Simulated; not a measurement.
# The (100) face of CsCl-type YZn (8-atom slab): surface electronic structure

Wanted: the bands by layer, the work function or ionisation potential, and valence spectra of the (100) face of CsCl-type YZn (8-atom slab).

Program: an electronic-structure code. Level of theory: DFT, LDA, plane-wave PAW, default files, scalar-relativistic. Results are calculated unless marked as measured.

Most raw output is cut from this account.

**1. The structure**

The structure is cubic, space group Pm-3m (No. 221). Conventional cell: a = 3.560 Å, b = 3.560 Å, c = 3.560 Å, α = 90.00°, β = 90.00°, γ = 90.00°. Y has 8 Zn at 3.08 Å nearest. Nearest to Zn lie 8 Y at 3.08 Å. Farther neighbours are not listed.

**2. The crystal that the slab is cut from**

The crystal itself, as given and without relaxation, is the reference for what the surface changes.

File input.yaml:

```yaml
crystal:
  lattice:
    - [3.56, 0.0, 0.0]
    - [0.0, 3.56, 0.0]
    - [0.0, 0.0, 3.56]
  atoms:
    - { symbol: "Y", position: [0.0, 0.0, 0.0] }
    - { symbol: Zn, position: [0.5, 0.5, 0.5] }
kpoints:
  mp_grid: { grid: [12, 12, 12] }
scf:
  occupations: { method: fermi_dirac, width: 0.05 }
  n_extra_bands: 12
hamiltonian:
  xc: lda
  pseudopotentials: { kind: paw }
output:
  forces: true
  stress: true
  efg: { contact_densities: true }
  dos:
    projected: true
    de: 0.05
    e_range: [-30, 12]
    nscf_kmesh: { grid: [16, 16, 16] }
```

The run is started by

```
> dft run input.yaml --threads 4 --pin off --max-ram 8192MiB --backend cpu --events-out ev --progress --plain --runs-dir out
```

Elapsed: 3.5 s, on 4 threads of Arm Neoverse V1, shared host; peak memory 0.43 GiB; 12 s of CPU time.

Numbers from this step:

```
free energy                                    : -6992.5107 eV
energy at zero smearing                        : -6992.5002 eV
smearing term TS                               : 0.02089 eV
Fermi energy                                   : 10.19 eV
symmetry operations                            : 48
pressure                                       : -4.567 GPa
zero of energy                                 : Fermi level
share of occupied states in no projected shell : 0.0215 of the occupied states in the window
DOS at the Fermi level                         : 2.992 states/eV/cell
```

Simulated valence spectra by photon energy, shown to 13 eV, since a deeper line would dwarf them at some energies; the 100 % can be that line's tail at the edge; this run's widths, added to any smearing of the DOS itself: Gaussian 0.15 eV, Lorentzian 0.2 eV plus 0.05 an eV of depth. Intensity against binding energy, zero at the Fermi level; values in % of the maximum within 13 eV:

| binding energy (eV) | 21.2 eV | 150 eV | 1486.7 eV | 5414.7 eV | 8047.8 eV |
| --- | --- | --- | --- | --- | --- |
| -1.0 | 2.55 | 0.161 | 0.286 | 0.659 | 0.980 |
| -0.5 | 6.29 | 0.220 | 0.474 | 1.05 | 1.51 |
| 0.0 | 63.2 | 0.864 | 3.01 | 5.97 | 7.89 |
| 0.5 | 68.0 | 0.944 | 3.33 | 7.29 | 10.4 |
| 1.0 | 79.5 | 1.13 | 4.06 | 10.5 | 16.3 |
| 1.5 | 69.3 | 1.06 | 3.72 | 10.4 | 16.9 |
| 2.0 | 26.7 | 0.667 | 1.88 | 6.09 | 10.5 |
| 2.5 | 16.1 | 0.621 | 1.44 | 4.73 | 8.26 |
| 3.0 | 14.5 | 0.711 | 1.49 | 4.74 | 8.18 |
| 3.5 | 20.6 | 0.989 | 2.19 | 7.57 | 13.3 |
| 4.0 | 35.8 | 1.60 | 4.11 | 17.1 | 31.3 |
| 4.5 | 18.8 | 1.76 | 3.59 | 15.0 | 27.8 |
| 5.0 | 9.68 | 2.32 | 3.45 | 11.3 | 20.3 |
| 5.5 | 7.35 | 3.82 | 4.62 | 10.5 | 17.2 |
| 6.0 | 9.90 | 8.17 | 8.74 | 13.0 | 17.9 |
| 6.5 | 28.8 | 28.2 | 28.5 | 31.0 | 33.9 |
| 7.0 | 97.9 | 97.9 | 97.9 | 97.9 | 98.0 |
| 7.5 | 27.5 | 27.1 | 27.2 | 27.7 | 28.1 |
| 8.0 | 8.24 | 7.92 | 8.03 | 8.63 | 9.16 |
| 8.5 | 3.89 | 3.62 | 3.74 | 4.35 | 4.88 |
| 9.0 | 2.29 | 2.06 | 2.18 | 2.80 | 3.34 |
| 9.5 | 1.52 | 1.33 | 1.46 | 2.10 | 2.64 |
| 10.0 | 1.09 | 0.930 | 1.06 | 1.73 | 2.30 |
| 10.5 | 0.827 | 0.687 | 0.829 | 1.54 | 2.13 |
| 11.0 | 0.651 | 0.530 | 0.681 | 1.44 | 2.07 |
| 11.5 | - | 0.422 | 0.585 | 1.40 | 2.07 |
| 12.0 | - | 0.345 | 0.523 | 1.41 | 2.13 |
| 12.5 | - | 0.288 | 0.482 | 1.45 | 2.24 |

Recipe: projected DOS times atomic cross section and asymmetry factor (unpolarised light, 45° from the beam), occupied states only, Fermi edge at 300 K, a Lorentzian width of 0.2 eV growing by 0.05 eV per eV of binding energy, and a resolution of 0.15 eV. Curves are cut 10 eV under the photon energy, above any shell that the free atom's threshold puts out of reach, or at the lower edge of the window: 11.2 eV at 21.2 eV, 24.3 eV at 150 eV, 24.3 eV at 1486.7 eV, 24.3 eV at 5414.7 eV and 24.3 eV at 8047.8 eV. Matrix elements of the solid and inelastic losses aren't modelled, nor non-dipole terms, which matter above 3 keV.

How the area divides among the shells (%):

| shell | 21.2 eV | 150 eV | 1486.7 eV | 5414.7 eV | 8047.8 eV |
| --- | --- | --- | --- | --- | --- |
| Y 5s | 0.2 | 0.1 | 0.7 | 2.0 | 2.7 |
| Y 4p | 0.0 | 5.5 | 46.3 | 78.0 | 82.1 |
| Y 4d | 71.6 | 2.0 | 4.4 | 2.0 | 1.4 |
| Zn 4s | 0.1 | 0.3 | 1.6 | 4.1 | 5.2 |
| Zn 3d | 27.8 | 92.1 | 46.9 | 13.6 | 8.4 |

Cross sections used, in Mb an electron:

| shell | 21.2 eV | 150 eV | 1486.7 eV | 5414.7 eV | 8047.8 eV |
| --- | --- | --- | --- | --- | --- |
| Y 5s | 0.034 | 0.0081 | 2.0e-4 | 1.6e-5 | 6.6e-6 |
| Y 4p | - | 0.051 | 0.0021 | 8.9e-5 | 2.9e-5 |
| Y 4d | 4.2 | 0.040 | 4.0e-4 | 4.7e-6 | 1.0e-6 |
| Zn 4s | 0.018 | 0.016 | 4.0e-4 | 2.8e-5 | 1.1e-5 |
| Zn 3d | 0.39 | 0.51 | 0.0011 | 8.0e-6 | 1.5e-6 |

At this lattice the functional leaves a pressure of -4.6 GPa, which narrows the bands against the functional's own equilibrium. At the Fermi level the DOS is 2.99 states/eV a cell, and on the broadened curves Y 4d holds 78 % of the total there.

**3. Relaxation**

System of this step: YZn. The cell holds 8 atoms: 4 Y and 4 Zn. Cell: a = 3.560 Å, b = 3.560 Å, c = 25.460 Å, α = 90.0°, β = 90.0°, γ = 90.0°. It derives from YZn. How the cell was made: stoichiometric; faces unlike. Regions: L1, 1 atom (1 Y); L2, 1 atom (1 Zn); L3, 1 atom (1 Y); mid, 2 atoms (1 Zn and 1 Y); rest, 3 atoms (2 Zn and 1 Y). Vacuum lies along c.

Levels and vacuum steps follow bond lengths, so the atoms are relaxed first. 3 atoms are held to stand for the bulk. A dipole correction cancels the field between unlike faces.

File input.yaml:

```yaml
crystal:
  lattice:
    - [3.56, 0.0, 0.0]
    - [0.0, 3.56, 0.0]
    - [0.0, 0.0, 25.46]
  atoms:
    - { symbol: "Y", position: [1.0, 1.0, 0.744697565] }
    - { symbol: Zn, position: [0.5, 0.5, 0.674783975] }
    - { symbol: "Y", position: [1.0, 1.0, 0.604870385] }
    - { symbol: Zn, position: [0.5, 0.5, 0.534956795] }
    - { symbol: "Y", position: [1.0, 1.0, 0.465043205] }
    - { symbol: Zn, position: [0.5, 0.5, 0.395129615] }
    - { symbol: "Y", position: [1.0, 1.0, 0.325216025] }
    - { symbol: Zn, position: [0.5, 0.5, 0.255302435] }
kpoints:
  mp_grid: { grid: [8, 8, 1] }
scf:
  occupations: { method: fermi_dirac, width: 0.05 }
  n_extra_bands: 8
hamiltonian:
  xc: lda
  pseudopotentials: { kind: paw }
output:
  forces: true
  write_potential: true
  volumetric_format: []
efield:
  axis: 3
  dipole_correction: true
relax:
  f_tol: 0.03
  max_steps: 45
  constraints: [{ sites: [5, 6, 7] }]
```

Elapsed: 35 s, on 4 threads; peak memory 0.75 GiB; 2.3 min of CPU time.

Relaxation path:

| step | energy less that of the first step (eV) | largest force component (eV/Å) |
| --- | --- | --- |
| 1 | 0.0000 | 0.7571 |
| 2 | -0.1045 | 0.3236 |
| 3 | -0.1556 | 0.1133 |
| 4 | -0.1853 | 0.0371 |
| 5 | -0.1874 | 0.0159 |

Forces are held to the 8 operations that the run works with; a distortion that breaks them can't arise in this run.

The atoms that moved most (Å):

| atom | dx | dy | dz | length |
| --- | --- | --- | --- | --- |
| Y1 | 0.000 | 0.000 | -0.640 | 0.640 |
| Zn2 | 0.000 | 0.000 | -0.376 | 0.376 |
| Y3 | 0.000 | 0.000 | -0.347 | 0.347 |
| Zn4 | 0.000 | 0.000 | -0.263 | 0.263 |
| Y5 | 0.000 | 0.000 | -0.131 | 0.131 |

The relaxed structure:

```cif
data_structure
_symmetry_space_group_name_H-M 'P 1'
_symmetry_Int_Tables_number 1
_cell_length_a 3.5600
_cell_length_b 3.5600
_cell_length_c 25.4600
_cell_angle_alpha 90.000
_cell_angle_beta 90.000
_cell_angle_gamma 90.000
_cell_volume 322.67
loop_
_atom_site_label
_atom_site_type_symbol
_atom_site_fract_x
_atom_site_fract_y
_atom_site_fract_z
_atom_site_occupancy
Y1 Y 0.00000 0.00000 0.71954 1
Zn2 Zn 0.50000 0.50000 0.66002 1
Y3 Y 0.00000 0.00000 0.59126 1
Zn4 Zn 0.50000 0.50000 0.52461 1
Y5 Y 0.00000 0.00000 0.45989 1
Zn6 Zn 0.50000 0.50000 0.39513 1
Y7 Y 0.00000 0.00000 0.32522 1
Zn8 Zn 0.50000 0.50000 0.25530 1
```

This step gave:

* free energy: -27967.8063 eV
* energy at zero smearing: -27967.7686 eV
* smearing term TS: 0.07540 eV
* Fermi energy: 4.117 eV
* symmetry operations: 8
* work function, upper face: 3.224 eV
* work function, lower face: 4.370 eV

Moves this large partly reflect the lattice, which isn't this functional's own: the parent crystal stands at -4.6 GPa.

**4. Bands by layer**

This is the main run. States are solved along the surface zone's path and weighed by where they lie along the normal, since photoemission sees the top layers.

File input.yaml:

```yaml
crystal:
  lattice:
    - [3.56, 0.0, 0.0]
    - [0.0, 3.56, 0.0]
    - [0.0, 0.0, 25.46]
  atoms:
    - { symbol: "Y", position: [1.0, 1.0, 0.7195431917] }
    - { symbol: Zn, position: [0.5, 0.5, 0.6600235201] }
    - { symbol: "Y", position: [1.0, 1.0, 0.591256322] }
    - { symbol: Zn, position: [0.5, 0.5, 0.5246093327] }
    - { symbol: "Y", position: [1.0, 1.0, 0.4598900795] }
    - { symbol: Zn, position: [0.5, 0.5, 0.395129615] }
    - { symbol: "Y", position: [1.0, 1.0, 0.325216025] }
    - { symbol: Zn, position: [0.5, 0.5, 0.255302435] }
kpoints:
  mp_grid: { grid: [10, 10, 1] }
scf:
  occupations: { method: fermi_dirac, width: 0.05 }
  n_extra_bands: 8
hamiltonian:
  xc: lda
  pseudopotentials: { kind: paw }
output:
  forces: true
  write_potential: true
  volumetric_format: []
  efg: { contact_densities: true }
  dos:
    projected: true
    de: 0.05
    e_range: [-30, 12]
    method: { smearing: { sigma: 0.15, scheme: gaussian } }
  eigenstates:
    kpoints:
      - [0.5, 0.5, 0.0]
      - [0.475, 0.475, 0.0]
      - [0.45, 0.45, 0.0]
      - [0.425, 0.425, 0.0]
      - [0.4, 0.4, 0.0]
      - [0.375, 0.375, 0.0]
      # [... 40 more points ...]
      - [0.5, 0.42857143, 0.0]
      - [0.5, 0.46428571, 0.0]
    e_range: [-8.0, 4.0]
    unfold:
      supercell_matrix: [[1, 0, 0], [0, 1, 0], [0, 0, 1]]
      layers:
        axis: 3
        edges: [0.098193, 0.360173, 0.447565, 0.552435, 0.639827, 0.901807]
efield:
  axis: 3
  dipole_correction: true
```

Wall time 41 s (4 threads); peak memory 1.1 GiB.

This step gave:

| Property | Result |
| --- | --- |
| free energy | -27967.7931 eV |
| energy at zero smearing | -27967.7503 eV |
| smearing term TS | 0.08564 eV |
| Fermi energy | 4.105 eV |
| share of occupied states in no projected shell | 0.0188 of the occupied states in the window |
| DOS at the Fermi level | 10.09 states/eV/cell |
| work function, upper face | 3.225 eV |
| work function, lower face | 4.374 eV |

A(k,E), total over k along the path and E. Zero: Fermi level.

Ten even steps from '0' (0.3 eV⁻¹) to '9' (24.2 eV⁻¹), each cell a mean:
```
000101111111111111111111111100
000000111100000110011111110000
011111111111111111111111100010
110000112222222211111111000011
000001121111111110000011100000
111111110000000000000000110011
011221000000000001100000011110
111100000000000000000000001111
110000000000000000000000000011
000000000000000000000000000000
000000000000000000000000000000
000000000000000000000100000000
000000000000000000000000000000
000000000000000000001111100000
000000000000000000000000000000
000000000000000000000000000000
000000000000000000000000000000
000000000000000000000000000000
000000001111111110000000000000
444433333444444433333333334444
889999999999999999999999999988
222222222222222222222222222222
```
Columns: k along the path (Å⁻¹) from 0 to 3.01; rows upwards: E (eV) from -7.7 to 1.50.

A(k,E), top over k along the path and E. Zero: Fermi level.

Ten even steps from '0' (0.07 eV⁻¹) to '9' (5.78 eV⁻¹), each cell a mean:
```
111112321111111111111122232111
000001121110000111111112221000
001111111111111112222222111100
000001122333333332222221000000
000001222222222110001112100000
000012210000000000000000110000
111221100000000001000000011111
122100000000000001100000011221
110000000000000000100000010011
000000000000000000000000000000
000000000000000000000000000000
000000000000000000000000000000
000000000000000000000000000000
000000000000000000001111110000
000000000000000000010000000000
000000000000000000000000000000
000000000000000000000000000000
000000000000000000000000000000
000000001111111110000000000000
333333222333333322222223333333
899999999999999999999999999998
222222222222222222222222222222
```
Columns: k along the path (Å⁻¹) from 0 to 3.01; rows upwards: E (eV) from -7.7 to 1.50.

A(k,E), middle over k along the path and E. Zero: Fermi level.

Ten even steps from '_' (0.06 eV⁻¹) to '@' (6.14 eV⁻¹), each cell a mean:
```
____________......____..........__............______________
______________________________________..........____________
__________________............________..........____________
______________..::....................____..________________
__________........__________....____________________________
..............__________________________________________....
__..........______________________..________________......__
__......____________________________________________......__
....____________________________________________________....
____________________________________________________________
____________________________________________________________
____________________________________________________________
____________________________________________________________
________________________________________..........__________
____________________________________________________________
____________________________________________________________
____________________________________________________________
____________________________________________________________
________________....__________....__________________________
------------------------------------------------------------
%%%%%%%%@@@@@@@@@@@@@@@@@@@@@@@@@@@@@@@@@@@@@@@@@@@@%%%%%%%%
::::::::::::::::::::::::::::::::::::::::::::::::::::::::::::
```
Columns: k along the path (Å⁻¹) from 0 to 3.01; rows upwards: E (eV) from -7.7 to 1.50.

A(k,E), bottom over k along the path and E. Zero: Fermi level.

Ten even steps from '_' (0.08 eV⁻¹) to '@' (5.71 eV⁻¹), each cell a mean:
```
..__....__..........__________________............____..__..
____..______......______________________....::..______..____
::::......::::......__________....................______..::
--::....____......................::::..____________....::--
......__..........................__________........::::....
............______________________..____________........__..
____________________________________..______________________
____________________________________________________________
____________________________________________________________
____________________________________________________________
______..________________________________________......______
________....____________________________..::::::....________
____________..______________________........________________
__________________________________....______________________
____________________________________________________________
____________________________________________________________
____________________..______..______________________________
____________________________________________________________
....__________......................____________________....
++++++++============++++++++++====================++++++++++
@@@@@@@@@@@@@@@@@@@@@@@@@@@@@@@@@@@@@@@@@@@@@@@@@@@@@@@@@@@@
..................::::::::::::::::..........................
```
Columns: k along the path (Å⁻¹) from 0 to 3.01; rows upwards: E (eV) from -7.7 to 1.50.

Peaks of A(k,E) at the labelled points: for each region the eleven nearest the zero at most, each over 6 % of that point's highest, and the highest may be left out; weight and spread sum the levels within three half widths or 0.3 eV, so near peaks share levels. Peaks of the spectral function, the first 40 of 83 rows:

| point | weight on | E (eV) | A (1/eV) | weight near the peak | rms spread of levels (eV) |
| --- | --- | --- | --- | --- | --- |
| M | total | -7.08 | 25.64 | 20 | 0.115 |
| M | total | -4.18 | 2.134 | 2 | 0.234 |
| M | total | -3.72 | 2.214 | 2 | 0.234 |
| M | total | -3.06 | 2.127 | 1 | 0 |
| M | total | -1.98 | 5.197 | 5 | 0.258 |
| M | total | -1.48 | 4.266 | 5 | 0.258 |
| M | total | -0.76 | 3.973 | 2 | 0 |
| M | total | 0.22 | 5.538 | 4 | 0.15 |
| M | total | 1.44 | 2.674 | 4 | 0.371 |
| M | top | -7.12 | 6.051 | 4.711 | 0.115 |
| M | top | -3.72 | 0.601 | 0.417 | 0.21 |
| M | top | -3.06 | 0.515 | 0.235 | 0 |
| M | top | -2 | 1.493 | 1.514 | 0.265 |
| M | top | -1.48 | 1.27 | 1.514 | 0.265 |
| M | top | -0.78 | 0.717 | 0.341 | 0 |
| M | top | 0.2 | 0.635 | 0.369 | 0.122 |
| M | top | 1.18 | 0.855 | 0.549 | 0.146 |
| M | middle | -7.1 | 6.219 | 4.883 | 0.12 |
| M | middle | -4.18 | 0.704 | 0.447 | 0.153 |
| M | middle | -3.04 | 0.468 | 0.23 | 0 |
| M | middle | -1.96 | 1.257 | 0.871 | 0.174 |
| M | middle | -0.76 | 1.355 | 0.781 | 0 |
| M | middle | 0.2 | 0.826 | 0.584 | 0.148 |
| M | middle | 1.44 | 0.399 | 0.302 | 0.235 |
| M | bottom | -7.02 | 6.991 | 5.071 | 0.09 |
| M | bottom | -3.72 | 0.518 | 0.313 | 0.192 |
| M | bottom | -3.06 | 0.813 | 0.452 | 0 |
| M | bottom | -2 | 0.429 | 0.508 | 0.267 |
| M | bottom | -1.48 | 0.669 | 0.508 | 0.267 |
| M | bottom | -0.76 | 0.804 | 0.357 | 0 |
| M | bottom | 0.22 | 2.797 | 2.079 | 0.15 |
| M | bottom | 1.42 | 0.721 | 0.53 | 0.156 |
| Γ | total | -7.06 | 29.66 | 21 | 0.082 |
| Γ | total | -5.56 | 2.339 | 1 | 0 |
| Γ | total | -4.42 | 1.91 | 1 | 0 |
| Γ | total | -2.88 | 1.812 | 1 | 0 |
| Γ | total | -1.54 | 1.922 | 1 | 0 |
| Γ | total | -0.04 | 6.985 | 7 | 0.26 |
| Γ | total | 1.26 | 3.944 | 4 | 0.275 |
| Γ | top | -7.1 | 6.997 | 4.859 | 0.073 |

(Part 1 of 2 ends here.)

[Logs are printed without paths, hosts, clocks, repeated set-up lines and the standing remarks that a program may print on its own settings, such as how far it seeks lower states.]

[Hosts, paths, dates, database ids (printed as entryN), source tags and the programs' standing remarks are cut or masked in the printed files.]

[Maps of the electrostatic potential energy from the program leave out the sawtooth potential of an applied field or a dipole correction, so their vacuum need not be flat; work functions include it.]
